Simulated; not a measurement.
# Charge state 0 of V_N in AlN (P6_3mc), part 2 of 2

How does the lattice of AlN (P6_3mc) respond to V_N at charge 0, and which states lie at the filling edge? The model is a cell of 72 host atoms with 1 N taken out.

Plane-wave PAW DFT, r2SCAN; relaxation and single points of a defect supercell.

So far: The starting structure; Relaxation, r2SCAN.

## Step 2: Relaxation, r2SCAN (continued)

Level of this step: plane-wave PAW DFT, r2SCAN; relaxation of all atoms of a defect supercell.

Relaxation path:

```tsv
step	energy less that of the first step (eV)	largest force component (eV/Å)
1	0.0000	1.7152
2	-1.4813	0.9185
3	-1.7993	1.4627
4	-2.0487	0.1822
5	-2.0605	0.0650
6	-1.9830	0.3579
7	-2.0631	0.0118
```

Relaxation step 6 was tried and not accepted.

The atoms that moved most (Å, from the sites as typed, ahead of the random displacement, the mean shift of all atoms taken out):

```tsv
atom	dx	dy	dz	length
Al57	-0.069	0.072	0.045	0.109
Al34	0.093	0.043	0.021	0.105
Al33	-0.018	-0.096	0.012	0.098
Al26	-0.019	0.009	-0.091	0.093
N28	0.002	-0.067	-0.055	0.087
N32	0.001	0.031	-0.063	0.070
N58	-0.052	0.025	0.019	0.061
N59	-0.031	-0.027	0.034	0.054
```

The largest force component ends at 0.0118 eV/Å, within the tolerance of 0.02 eV/Å. The energy fell by 2.06 eV, counted from the randomly displaced start.

Neighbours of the ideal centre at the end:

```tsv
atom	distance (Å)
Al34	1.847
Al26	1.853
Al57	1.879
Al33	1.888
N32	3.000
N59	3.012
N35	3.039
N58	3.049
Al36	3.067
N11	3.070
N39	3.093
N27	3.102
```

## Step 3: Levels and charges at this geometry

The relaxed structure is kept and the sampling changed to a 2×2×2 shifted mesh. This run also reports how far each state near the gap is spread, and the spin density at the nuclei.

The sampling is now a 2×2×2 shifted mesh.

Input file q0_M1.point/input.yaml:

```yaml
crystal:
  checkpoint: "../q0_M1.relax.run"
  host: checkpoint
basis:
  ecutwfc: 500
  xc_grid: 2
hamiltonian:
  xc: r2scan
kpoints:
  mp_grid: { grid: [2, 2, 2], shift: [0.5, 0.5, 0.5] }
magnetization:
  spin_polarized: true
  initial_magnetization: 1
  spin_locking: { lock_magnetization: hard }
scf:
  occupations: { method: fermi_dirac, width: 0.01 }
  max_iter: 60
output:
  forces: true
  eigenvalues: true
  charged_corrections:
    epsilon: [4.48, 4.48, 4.71]
    static_epsilon: [8.13, 8.13, 9.66]
    defect_position: [0.555556, 0.444444, 0.440398]
  eigenstates: { localisation: true }
  populations: true
  efg: {}
checkpoint:
  read: "../q0_M1.relax.run"
  write: "../q0_M1.point.run"
  compress: false
  write_wavefunctions: false
  write_every: 100000
```

Command:

```sh
> dft run input.yaml --threads 4 --pin off --max-ram 7536MiB --backend cpu --events-out ev --progress --plain --runs-dir out
```

Numbers of over 12 decimals in the logs are rounded to 6 here.

The program printed:

```text
[...]
crystal.checkpoint: the structure is that of <dir>, a `relax` run, at its step 7: its result, under r2scan at a charge of 0 e; 71 atoms read, 0 with a starting moment; crystal.structure_sha256 for this input is
[...]
Crystal: 71 atoms, lattice volume = 749.039 Å³
Basis set: ecut = 500 eV, 18913 PW (Γ), exchange–correlation on 144×144×150 points (8 copies of the dense FFT grid, shifted against one another)
Bands: 213, of which v1, the nominal top of the filled ones, is band 142 counted from 1 (141 counted from 0)
Symmetry: 1 space group operations
[...]
k-points: 4 of 8 (time reversal used)
[...]
Stability of the state it starts from, as read at its close in the collinear treatment: not read, because the mixer in use, unlike msr1, does not test its closes by its own steps (another_mixer); its run was given moments
Starting moments: Σ|m| = 1 μB on 71 of 71 sites; this step starts from the density that it was given
[...]
SCF iter  11: F=-33034.139022 eV  HF=-33034.139022 eV  |F-HF|=2.76e-10  |Δ(HF+E_count)|=  7.57e-10  Δρ=4.73e-7 (↑4.70e-7 ↓4.73e-7)  dr2=4.62e-9  dr2_τ=4.21e-11  dr2_m=1.29e-10  M=1.000 μB ∫|m|=1.189 μB  ethr=6.01e-12  ⟨swp⟩=3.0  Hψ=3402  notcnv=0
SCF 1 converged in 11 iterations: F = -33034.139022 eV  dr2 = 4.62e-9
[...]
this state was not tested for a lower state beside it, because the mixer in use, unlike msr1, does not test its closes by its own steps (another_mixer; see scf.mixing.algorithm and scf.lower_state_search)
SCF converged after 11 iterations
Magnetization: 1.0000 μB (142.0000 up, 141.0000 down)
Absolute magnetization: 1.1984 μB (∫|ρ↑−ρ↓|, with the PAW one-centre terms)
[...]
Per-site moments (μB) at R_I (Å): [(-0.000452346, 0.777335), (-3.5744768337716274e-5, 0.777819), (0.021829, 0.773204), [... 68 left out ...]
Free energy (F): -33034.139022 eV
[...]
Internal energy: -33034.139022 eV  (E = F + TS)
E sigma→0 (E₀):  -33034.139022 eV
Fermi energy:    10.811926 (↑ 10.822930, ↓ 9.345727) eV
[...]
--- Forces (eV/Å), atoms counted from 1 ---
  atom   1  Al     0.04619756    -0.00470617    -0.10939313
  atom   2  Al    -0.07117969     0.04361270     0.00573328
  [... 8 atoms left out ...]
  atom  11  N      0.05468806    -0.04467443     0.00867724
  [... 14 atoms left out ...]
  atom  26  Al     0.09171593     0.03059250     0.00227381
  [... 5 atoms left out ...]
  atom  32  N     -0.03699904     0.00194706     0.00559310
  atom  33  Al     0.10211881    -0.05802201    -0.07288033
  atom  34  Al    -0.02974359     0.04405134     0.08920235
  atom  35  N     -0.04386345     0.02505406     0.03155797
  atom  36  Al     0.00696857     0.00918062    -0.06394027
  [... 20 atoms left out ...]
  atom  57  Al    -0.02714524    -0.06623313     0.06566168
  atom  58  N      0.03625715    -0.01005548     0.03863800
  atom  59  N     -0.01840828     0.06009837    -0.00777668
  [... 12 atoms left out ...]
  max |Σ_I F_I| component: 1.41e-2 eV/Å
--- PAW observables at the nuclei: V_zz in 10²¹ V/m², potentials from the cell's mean, atoms counted from 1 ---
  [... 20 lines on atoms farther from the defect left out ...]
  atom  11  N  V_zz =    +1.273891   η = 0.2053   by run symmetry: allowed
            electrostatic potential = -516.422131 V   contact ρ = 1409.255054 e/Å³   contact ρ_s (e/Å³): all electrons +0.004012, valence +0.003229
  [... 28 lines on atoms farther from the defect left out ...]
  atom  26  Al V_zz =    +2.084571   η = 0.6372   by run symmetry: allowed
[...]
atom  32  N  V_zz =    +1.122278   η = 0.1492   by run symmetry: allowed
[...]
atom  33  Al V_zz =    +2.565879   η = 0.5347   by run symmetry: allowed
[...]
atom  34  Al V_zz =    +2.244177   η = 0.1965   by run symmetry: allowed
[...]
atom  35  N  V_zz =    +0.942409   η = 0.3919   by run symmetry: allowed
[...]
atom  36  Al V_zz =    +0.590755   η = 0.7609   by run symmetry: allowed
[...]
atom  57  Al V_zz =    +2.339998   η = 0.2485   by run symmetry: allowed
[...]
atom  58  N  V_zz =    +1.269711   η = 0.3091   by run symmetry: allowed
[...]
atom  59  N  V_zz =    +1.018241   η = 0.4029   by run symmetry: allowed
[...]
--- Band table (eV; the first three rows and the last of 8) ---
[...]
[... further k-points left out ...]
--- Löwdin populations: 71 sites ---
  site symbol       q [e]    m [muB]
     0     Al      1.8479    -0.0016
     1     Al      1.8524     0.0009
  [... 8 atoms left out ...]
    10      N      6.0617     0.0014
  [... 14 atoms left out ...]
    25     Al      2.1210     0.1369
  [... 5 atoms left out ...]
    31      N      6.0598    -0.0042
    32     Al      2.1220     0.1700
    33     Al      2.1333     0.1463
    34      N      6.0664     0.0031
    35     Al      1.8702     0.0067
  [... 20 atoms left out ...]
    56     Al      2.1319     0.1858
    57      N      6.0610    -0.0026
    58      N      6.0634    -0.0001
  [... 12 atoms left out ...]
  spilling = 0.008975 (of n_electrons = 283.000000)
```

The job ended after 3.3 min (4 threads of Arm Neoverse V1, shared host; peak memory 4.5 GiB).

Reading the cycles: dr2 is the Hartree energy of the density residual (eV), the measure of convergence; HF is the Harris–Foulkes estimate of the energy, which meets the free energy F at convergence.

Under r2SCAN at a 2×2×2 shifted mesh the largest force component on this structure is 0.11 eV/Å, so it isn't at rest in these settings.

States next to the filling edge at the first k-point, on the run's own zero (eigenstates.tsv). The participation number counts the atoms that a state is spread over, of 71; bands count from 0.

```tsv
spin	band	energy (eV)	occupation	participation	largest share on	share
down	135	6.240	1.00	43.0	N31	0.04
down	136	6.390	1.00	35.7	N38	0.08
down	137	6.406	1.00	42.9	N63	0.04
down	138	6.479	1.00	37.5	N47	0.04
down	139	6.566	1.00	41.6	N54	0.04
down	140	7.307	1.00	12.7	Al34	0.14
down	141	11.390	0.00	11.4	Al26	0.17
down	142	11.512	0.00	13.2	Al33	0.17
down	143	11.637	0.00	11.5	Al34	0.20
down	144	12.819	0.00	67.7	Al40	0.02
down	145	12.843	0.00	67.0	Al30	0.02
up	136	6.374	1.00	35.7	N38	0.08
up	137	6.396	1.00	42.6	N23	0.04
up	138	6.471	1.00	37.4	N47	0.04
up	139	6.554	1.00	41.0	N54	0.04
up	140	7.048	1.00	15.1	Al34	0.12
up	141	10.047	1.00	10.5	Al57	0.17
up	142	11.416	0.00	13.0	Al34	0.14
up	143	11.512	0.00	12.8	Al26	0.14
up	144	12.724	0.00	54.3	Al34	0.04
up	145	12.827	0.00	66.6	Al45	0.02
up	146	12.971	0.00	60.8	Al57	0.03
```

Under r2SCAN at the first k-point of a 2×2×2 shifted mesh, the highest filled state is spin up, spread over 10 of 71 atoms, and the lowest empty one, 1.34 eV above it, is spin down, spread over 11 of 71 atoms.

Valence electrons by atom (Löwdin), nearest atoms first, with the excess over far atoms of the same element, which can also hold differences between inequivalent host sites (the log counts sites from 0):

```tsv
atom	distance from the centre (Å)	electrons	excess
Al34	1.85	2.133	0.284
Al26	1.85	2.121	0.272
Al57	1.88	2.132	0.282
Al33	1.89	2.122	0.273
N32	3.00	6.060	-0.021
N59	3.01	6.063	-0.017
N35	3.04	6.066	-0.014
N58	3.05	6.061	-0.020
```

The largest moments in the atoms' spheres: N28 0.05, N66 0.03, N63 0.03, N42 0.03, Al57 0.03, N39 0.02 μB.

Isotropic hyperfine couplings from the contact spin densities (Fermi contact term with core polarisation, no dipolar part), the largest:

```tsv
atom	isotope	distance from the centre (Å)	contact spin density (e/Å³)	A (MHz)
Al57	27Al	1.88	1.29	222.7
Al33	27Al	1.89	1.16	200.2
Al26	27Al	1.85	1.13	195.2
Al34	27Al	1.85	0.747	129.0
Al18	27Al	4.78	0.182	31.5
N28	14N	3.15	0.580	27.8
Al30	27Al	4.78	0.139	24.0
Al41	27Al	4.78	0.139	24.0
N66	14N	3.15	0.381	18.3
N63	14N	3.12	0.364	17.4
```

From the caveats of place-levels on the r2SCAN run of this state at a 2×2×2 shifted mesh, each cut to its opening words:

- charge 0 (1 μB): its displacements don't fall off away from the defect: farther atoms stand 0.014 Å off the host's places
- charge 0 (1 μB): flagged: stability check not made

## Step 4: Outcome

```yaml
charge: 0
total_moment: 1.00 μB, locked in the input
energy_gained_in_the_first_finished_relaxation_of_this_state_as_set_up: 2.06 eV, from the randomly displaced start
largest_displacement_from_the_ideal_sites: 0.11 Å
atoms_nearest_to_the_centre: Al 1.85, Al 1.85, Al 1.88, Al 1.89, N 3.00, N 3.01, N 3.04, N 3.05, Al 3.07, N 3.07 Å
highest_filled_state_at_the_first_k_point: spin up, spread over 10 of 71 atoms
lowest_empty_state_at_the_first_k_point: 1.34 eV above it, spin down, spread over 11 of 71 atoms
largest_contact_hyperfine_coupling: 223 MHz (27Al, Al57)
```

What this shows: At charge 0 the cell relaxes by 2.06 eV from its start (a figure that depends in part on that start) in its first finished relaxation; after the last one (r2SCAN) atoms stand up to 0.11 Å from the ideal sites; at the first k-point the highest filled state is spread over 10 of 71 atoms and the lowest empty one lies 1.34 eV above it. place-levels (r2SCAN) holds charge 0 at 1 μB, and puts (+1/0) at 3.63 eV and (0/−1) at 4.19 eV above the valence top, with a gap of 4.88 eV. The energy fell by 2.063 eV from the randomly displaced start; against the sites as typed, Al57 ends farthest off, by 0.11 Å, once the mean shift is taken out. What this leaves open: r2SCAN makes the gap too small and tends to spread out bound carriers; force components of up to 0.11 eV/Å remain in a run at the final settings.

[Logs are printed without paths, hosts, clocks, repeated set-up lines and the standing remarks that a program may print on its own settings, such as how far it seeks lower states.]

[Hosts, paths, dates, database ids (printed as entryN), source tags and the programs' standing remarks are cut or masked in the printed files.]

[A defect's name tells the site on which it was built; relaxed atoms can leave that site.]

[For some hosts the program warned that the k-mesh of the response run may be too coarse for force constants and the static dielectric constant; such warnings are not shown here.]
